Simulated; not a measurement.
Two G0W0 runs on BiOCl (P4/nmm).

```xyz
6
Lattice="3.8855 0.0000 0.0000 0.0000 3.8855 0.0000 0.0000 0.0000 7.3489" Properties=species:S:1:pos:R:3 pbc="T T T"
Bi    1.9428    0.0000    2.4181
Bi    0.0000    1.9428    4.9308
Cl    0.0000    1.9428    1.0818
Cl    1.9428    0.0000    6.2671
O     0.0000    0.0000    3.6745
O     1.9428    1.9428    3.6745
```

The cell and positions come from the Crystallography Open Database and are kept as given unless a step says otherwise. Spin-orbit coupling is left out unless a run names it. PAW set soft_2, made with PBE.

The first (start PBE, 4×4×2 mesh, 712 empty bands, screening to 200 eV; 1 × NVIDIA H100 80GB HBM3 (shared by 3 runs) with 3 threads of AMD EPYC 7R13 (Zen 3), shared host) gave, on its mesh: starting gap 2.72 eV, G0W0 gap 3.74 eV, RPA ε∞ (mean) 5.82, 17 s.

Question: The second changes start from PBE to LDA. What does it give?

It gave: starting gap 2.57 eV, G0W0 gap 3.77 eV, RPA ε∞ (mean) 6.17, 18 s. The G0W0 gap moves by +0.03 eV, −0.15 eV from the start and +0.18 eV from the correction.

Limits: not at the basis limit; no spin-orbit coupling; coarse k mesh.

[Paths, hosts, dates, memory and timing lines, banners, echoed tables and standing remarks are left out of the program output.]

[Logs are printed without paths, hosts, clocks, repeated set-up lines and the standing remarks that a program may print on its own settings, such as how far it seeks lower states.]

[Runs of the session that timed out or met a known fault of the program may be left out.]

[Cells called generated may have been cut or substituted from an entry of the Crystallography Open Database or the Materials Project.]

[Hosts, paths, dates, database ids (printed as entryN), source tags and the programs' standing remarks are cut or masked in the printed files.]
